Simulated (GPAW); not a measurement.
**WC (Qusongite): convergence and level of theory in optics**

Aim: to see which settings the spectrum of WC (Qusongite) depends on, and what each costs.

Main program and level: GPAW 26.7.0; DFT, LDA, plane-wave PAW (GPAW data sets), scalar-relativistic, RPA, optical limit.

Most raw output is cut from this account.

**1. The structure**

Symmetry: P-6m2, No. 187, hexagonal system. The conventional cell has a = 2.907 Å, b = 2.907 Å, c = 2.837 Å, α = 90.00°, β = 90.00°, γ = 120.00°. Nearest to W lie 6 C at 2.20 Å. Nearest to C lie 6 W at 2.20 Å. Farther neighbours are not listed.

**2. Ground state**

The self-consistent density comes first; it also tells whether there is a gap, which decides the occupations and the need for a Drude term.

This step: DFT, LDA, plane-wave PAW (GPAW data sets), scalar-relativistic, ground state (GPAW 26.7.0).

gs.py reads:

```python
from ase import Atoms
from ase.dft.bandgap import bandgap
from gpaw import GPAW, PW, FermiDirac

atoms = Atoms(['W', 'C'],
              cell=[[2.906500000000, 0.000000000000, 0.000000000000],
                    [-1.453250000000, 2.517102836100, 0.000000000000],
                    [0.000000000000, 0.000000000000, 2.836600000000]],
              scaled_positions=[[0.000000000000, 0.000000000000, 0.000000000000],
                                [0.666666666667, 0.333333333333, 0.500000000000]],
              pbc=[True, True, True])
atoms.calc = GPAW(mode=PW(450), xc='LDA', kpts={'size': (9, 9, 8), 'gamma': True},
                  occupations=FermiDirac(0.05), maxiter=150, txt='gs.txt')
print('energy (eV)', atoms.get_potential_energy())
print('Fermi level (eV)', atoms.calc.get_fermi_level())
print('valence electrons', atoms.calc.get_number_of_electrons())
print('gap (eV)', bandgap(atoms.calc, output=None)[0])
print('direct gap (eV)', bandgap(atoms.calc, direct=True, output=None)[0])
atoms.calc.write('gs.gpw')
```

On the command line:

```bash
$ OMP_NUM_THREADS=1 python gs.py
```

Wall time 7.7 s (1 thread of Arm Neoverse V1, shared host); peak memory 0.13 GiB.

Numbers from this step:

```
energy       : -23.44 eV
Fermi energy : 13.81 eV
electrons    : 18
```

There are states at the Fermi level within the smearing, so the occupations stay smeared and the carriers get a Drude term.

**3. Bands for the response**

At the fixed density, many empty bands are solved on the mesh of the response, since the spectrum sums over them.

This step: DFT, LDA, plane-wave PAW (GPAW data sets), scalar-relativistic, bands at fixed density (GPAW 26.7.0).

nscf.py reads:

```python
from ase.dft.bandgap import bandgap
from gpaw import GPAW, FermiDirac

calc = GPAW('gs.gpw').fixed_density(kpts={'size': (18, 18, 18), 'gamma': True}, nbands=28, convergence={'bands': 22},
                                    occupations=FermiDirac(0.05), txt='nscf.txt')
print('gap (eV)', bandgap(calc, output=None)[0])
print('direct gap (eV)', bandgap(calc, direct=True, output=None)[0])
print('top band over the Fermi level (eV)', min(calc.get_eigenvalues(kpt=k)[21] for k in range(len(calc.get_ibz_k_points()))) - calc.get_fermi_level())
calc.write('full.gpw', mode='all')
```

On the command line:

```bash
$ OMP_NUM_THREADS=1 python nscf.py
```

It took 58 s on 1 thread; peak memory 0.25 GiB.

**4. Dielectric function, RPA**

Transitions between filled and empty bands, summed over the zone, give the optical response, so mesh, band count and broadening shape it.

The induced potential is part of this response.

This step: DFT, LDA, plane-wave PAW (GPAW data sets), scalar-relativistic, RPA, optical limit (GPAW 26.7.0).

df.py reads:

```python
from gpaw.response.df import DielectricFunction

df = DielectricFunction('full.gpw', frequencies={'type': 'nonlinear', 'domega0': 0.03, 'omega2': 8},
                        ecut=50,
                        eta=0.1,
                        nbands=22,
                        rate=0.05,
                        txt='df.txt')
for direction in ['x', 'z']:
    df.get_dielectric_function(xc='RPA', direction=direction, filename=f'df_{direction}.csv')
```

On the command line:

```bash
$ OMP_NUM_THREADS=1 python df.py
```

The job ended after 13 s (1 thread; peak memory 0.24 GiB).

The Im ε has structure finer than the step of the table below, so its rows give means over 0.5 eV, whole bins alone (the curve runs from 0.305 to 19.9 eV). Peaks (eV: height): E ∥ x 1.42: 10.4, 3.34: 18.2, 4.11: 17.8, 6.82: 12.9; E ∥ z 1.80: 13.3, 2.86: 24.9, 3.22: 24.5, 7.38: 17.5.

Sum at mesh points, not converged in k. Im ε against photon energy; means over each step:

| photon energy (eV) | E ∥ x | E ∥ z |
| --- | --- | --- |
| 1.0 | 6.59 | 4.83 |
| 1.5 | 8.93 | 9.48 |
| 2.0 | 8.25 | 10.8 |
| 2.5 | 12.4 | 16.5 |
| 3.0 | 15.2 | 23.1 |
| 3.5 | 16.1 | 19.2 |
| 4.0 | 16.4 | 14.6 |
| 4.5 | 15.7 | 13.1 |
| 5.0 | 13.1 | 14.3 |
| 5.5 | 10.3 | 13.2 |
| 6.0 | 9.01 | 12.9 |
| 6.5 | 10.1 | 11.3 |
| 7.0 | 12.5 | 13.5 |
| 7.5 | 11.4 | 15.9 |
| 8.0 | 11.8 | 10.6 |
| 8.5 | 10.1 | 6.26 |
| 9.0 | 7.63 | 4.79 |
| 9.5 | 6.47 | 4.31 |
| 10.0 | 5.63 | 3.64 |
| 10.5 | 5.11 | 3.79 |
| 11.0 | 4.74 | 3.89 |
| 11.5 | 4.67 | 4.61 |
| 12.0 | 3.28 | 4.76 |
| 12.5 | 2.37 | 5.05 |
| 13.0 | 1.85 | 4.37 |
| 13.5 | 1.63 | 3.35 |
| 14.0 | 1.90 | 3.23 |
| 14.5 | 1.95 | 3.16 |
| 15.0 | 2.16 | 3.21 |
| 15.5 | 2.41 | 2.24 |
| 16.0 | 2.43 | 1.47 |
| 16.5 | 1.86 | 1.15 |
| 17.0 | 1.82 | 1.28 |
| 17.5 | 1.94 | 1.42 |
| 18.0 | 1.62 | 1.33 |
| 18.5 | 1.24 | 1.23 |
| 19.0 | 0.851 | 1.02 |
| 19.5 | 0.905 | 0.769 |

**5. Fewer bands**

The geometry of step 4 again, with the band count changed.

How many empty bands does the window need?

Changes to df.py since step 4:

```diff
@@ -5,6 +5,6 @@
                         eta=0.1,
-                        nbands=22,
+                        nbands=13,
                         rate=0.05,
                         txt='df.txt')
-for direction in ['x', 'z']:
+for direction in ['x']:
     df.get_dielectric_function(xc='RPA', direction=direction, filename=f'df_{direction}.csv')
```

On the command line:

```bash
$ OMP_NUM_THREADS=1 python df.py
```

Run time: 9.2 s. Hardware: 1 thread; peak memory 0.24 GiB.

The runs together. The Im ε by photon energy; read off at these points:

| photon energy (eV) | base run | fewer bands |
| --- | --- | --- |
| 0.50 | 12.1 | 12.1 |
| 1.00 | 6.15 | 6.15 |
| 1.42 | 10.3 | 10.3 |
| 1.50 | 9.08 | 9.07 |
| 2.00 | 7.32 | 7.31 |
| 2.50 | 13.6 | 13.6 |
| 3.00 | 15.1 | 15.1 |
| 3.34 | 18.2 | 18.2 |
| 3.50 | 15.4 | 15.4 |
| 4.00 | 16.2 | 16.2 |
| 4.11 | 17.8 | 17.8 |
| 4.50 | 16.2 | 16.2 |
| 5.00 | 12.7 | 12.8 |
| 5.50 | 9.92 | 10.0 |
| 6.00 | 8.40 | 8.43 |
| 6.50 | 9.86 | 9.84 |
| 6.82 | 12.9 | 12.8 |
| 7.00 | 12.2 | 12.1 |
| 7.50 | 11.1 | 11.0 |
| 8.00 | 11.6 | 11.4 |
| 8.21 | 12.3 | 12.2 |
| 8.50 | 9.76 | 9.62 |
| 9.00 | 7.68 | 7.56 |
| 9.50 | 6.54 | 6.35 |
| 10.00 | 5.74 | 4.86 |
| 10.50 | 5.17 | 2.89 |
| 11.00 | 4.63 | 2.34 |
| 11.50 | 4.80 | 2.03 |
| 12.00 | 3.15 | 1.17 |
| 12.50 | 2.34 | 0.924 |
| 13.00 | 1.87 | 0.850 |
| 13.50 | 1.61 | - |
| 14.00 | 1.92 | - |
| 14.50 | 1.98 | - |
| 15.00 | 2.14 | - |
| 15.50 | 2.38 | - |
| 16.00 | 2.43 | - |
| 16.50 | 1.78 | - |
| 17.00 | 1.79 | - |
| 17.50 | 1.97 | - |
| 18.00 | 1.59 | - |
| 18.50 | 1.21 | - |
| 19.00 | 0.815 | - |
| 19.50 | 0.911 | - |

The most distinct maxima of the Im ε (base run) lie at 1.42, 3.34, 4.11 and 6.82 eV, the highest at 3.34 eV. 

**6. ALDA kernel**

ALDA on top of RPA lets exchange and correlation respond too.

This step: DFT, LDA, plane-wave PAW (GPAW data sets), scalar-relativistic, linear-response TDDFT with the ALDA kernel, optical limit (GPAW 26.7.0).

df.py reads:

```python
from gpaw.response.df import DielectricFunction

df = DielectricFunction('full.gpw', frequencies={'type': 'nonlinear', 'domega0': 0.03, 'omega2': 8},
                        ecut=50,
                        eta=0.1,
                        nbands=22,
                        rate=0.05,
                        txt='df.txt')
for direction in ['x']:
    df.get_dielectric_function(xc='ALDA', direction=direction, filename=f'df_{direction}.csv')
```

On the command line:

```bash
$ OMP_NUM_THREADS=1 python df.py
```

It took 14 s on 1 thread; peak memory 0.39 GiB.

The Im ε has structure finer than the step of the table below, so its rows give means over 0.5 eV, whole bins alone (the curve runs from 0.305 to 19.9 eV). Peaks (eV: height): base run 1.42: 10.4, 3.34: 18.2, 4.11: 17.8, 6.82: 12.9; ALDA kernel 1.42: 10.4, 3.34: 18.2, 4.11: 17.8, 6.82: 12.9, 8.21: 12.6.

The runs together. Im ε against photon energy; means over each step:

| photon energy (eV) | base run | ALDA kernel |
| --- | --- | --- |
| 1.0 | 6.59 | 6.62 |
| 1.5 | 8.93 | 8.98 |
| 2.0 | 8.25 | 8.31 |
| 2.5 | 12.4 | 12.5 |
| 3.0 | 15.2 | 15.3 |
| 3.5 | 16.1 | 16.1 |
| 4.0 | 16.4 | 16.4 |
| 4.5 | 15.7 | 15.6 |
| 5.0 | 13.1 | 12.9 |
| 5.5 | 10.3 | 10.2 |
| 6.0 | 9.01 | 8.99 |
| 6.5 | 10.1 | 10.1 |
| 7.0 | 12.5 | 12.5 |
| 7.5 | 11.4 | 11.5 |
| 8.0 | 11.8 | 12.0 |
| 8.5 | 10.1 | 10.2 |
| 9.0 | 7.63 | 7.69 |
| 9.5 | 6.47 | 6.49 |
| 10.0 | 5.63 | 5.62 |
| 10.5 | 5.11 | 5.09 |
| 11.0 | 4.74 | 4.72 |
| 11.5 | 4.67 | 4.62 |
| 12.0 | 3.28 | 3.22 |
| 12.5 | 2.37 | 2.33 |
| 13.0 | 1.85 | 1.82 |
| 13.5 | 1.63 | 1.64 |
| 14.0 | 1.90 | 1.94 |
| 14.5 | 1.95 | 1.99 |
| 15.0 | 2.16 | 2.21 |
| 15.5 | 2.41 | 2.47 |
| 16.0 | 2.43 | 2.47 |
| 16.5 | 1.86 | 1.88 |
| 17.0 | 1.82 | 1.84 |
| 17.5 | 1.94 | 1.96 |
| 18.0 | 1.62 | 1.63 |
| 18.5 | 1.24 | 1.24 |
| 19.0 | 0.851 | 0.859 |
| 19.5 | 0.905 | 0.930 |

**7. Results**

The carriers' damping of 0.05 eV is typed, not computed; it shapes the response at the lowest energies. Spin-orbit coupling is left out although heavy atoms are present. In this version of GPAW the matrix elements of the optical limit are incomplete, which can lower ε − 1 by up to a tenth where first-row anions or d states rule, and shift it by more in d metals. GPAW's carrier term has the form −ωp²/(ω + i·rate)², which damps like twice the rate and fails at low energy, so the curves leave the lowest energies out. In the base run the sum runs over mesh points 0.14 Å⁻¹ apart with no interpolation, so peaks are partly noise of the mesh, and the Drude plasma energy, a sum over the Fermi surface, isn't converged.

[Machine, clock and banner lines and Python warnings are left out of the logs.]

[Logs are printed without paths, hosts, clocks, repeated set-up lines and the standing remarks that a program may print on its own settings, such as how far it seeks lower states.]

[Hosts, paths, dates, database ids (printed as entryN), source tags and the programs' standing remarks are cut or masked in the printed files.]
